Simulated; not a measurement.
# AlRu (Pm-3m): free strain along [001] against strain, fitted and tested on a withheld row

System: AlRu (Pm-3m), 1 Al and 1 Ru in the cell. From the study “AlRu (Pm-3m): modes against uniaxial strain along [110]”.

Method: DFT LDA, scalar-relativistic, plane waves, PAW; PAW set soft_1. Settings shared by all rows: cutoff 420 eV. The runs are without spin polarisation, although the cell has an odd electron count. The PAW files were made for PBE; the program adapts parts of them to the functional of the run, but their partial waves stay those of PBE, an approximation that was not tested in this session. Only the zone centre was solved, so an instability at another wavevector cannot show here.

Stress is positive in compression; energies are extrapolated to zero smearing, and E0 is that at rest; the edges not held and the atoms are relaxed in each cell; all runs use 16×16×16 k points and Methfessel-Paxton smearing of 0.2 eV.

The table, with one value held back:

| strain (%) | free strain along [001] (%) |
| --- | --- |
| -4 | 1.907 |
| -3 | 1.382 |
| -2 | 0.891 |
| -1 | 0.430 |
| 0 | 0.000 |
| 1 | -0.403 |
| 2 | -0.785 |
| 3 | ? |
| 4 | -1.477 |

Q: What free strain along [001] should the row at strain = 3 % hold? Fit a suitable law to the other rows.

**Law.** A free edge answers a strain in proportion at first, so a cubic holds the ratio and its change. In symbols, y = c0 + c1 x + c2 x² + c3 x³, both in %, with free strain along [001] in %.

**Fit.** Least squares on 8 rows gives c0 = -2.5564e-4, c1 = -0.41719, c2 = 0.013444 and c3 = -3.6404e-4.

| strain (%) | computed | fit | computed − fit |
| --- | --- | --- | --- |
| -4 | 1.907 | 1.9069 | 0.0001 |
| -3 | 1.382 | 1.3821 | -0.0001 |
| -2 | 0.891 | 0.8908 | 0.0002 |
| -1 | 0.430 | 0.4307 | -0.0007 |
| 0 | 0.000 | -0.0003 | 0.0003 |
| 1 | -0.403 | -0.4044 | 0.0014 |
| 2 | -0.785 | -0.7838 | -0.0012 |
| 4 | -1.477 | -1.4772 | 0.0002 |

At zero strain the ratio is −c1 = 0.417, the Poisson ratio for this pair of directions.

**Prediction.** At strain = 3 % the law predicts -1.1407 %. The computed value is -1.144 %, 0.0033 below the prediction (0.3 % of it). The row lies between fitted rows, so this is an interpolation. The miss is 4.7 times the rms residual of the fit, 0.0007.

Measured cost of this study's runs, whether or not they are used above (LDA, AlRu, 2 atoms, cutoff 420 eV), all on 4 threads of Arm Neoverse V1, shared host:

| run | k-mesh | runs | wall time |
| --- | --- | --- | --- |
| cell relaxation | 6×6×6 | 1 | 1.1 s |
| cell relaxation | 14×14×14 | 1 | 2.3 s |
| cell relaxation | 16×16×16 | 9 | 2.8 to 16 s each |
| DFPT phonons | 16×16×16 | 9 | 8.8 to 41 s each |

[Hosts, paths, dates, database ids (printed as entryN), source tags and the programs' standing remarks are cut or masked in the printed files.]
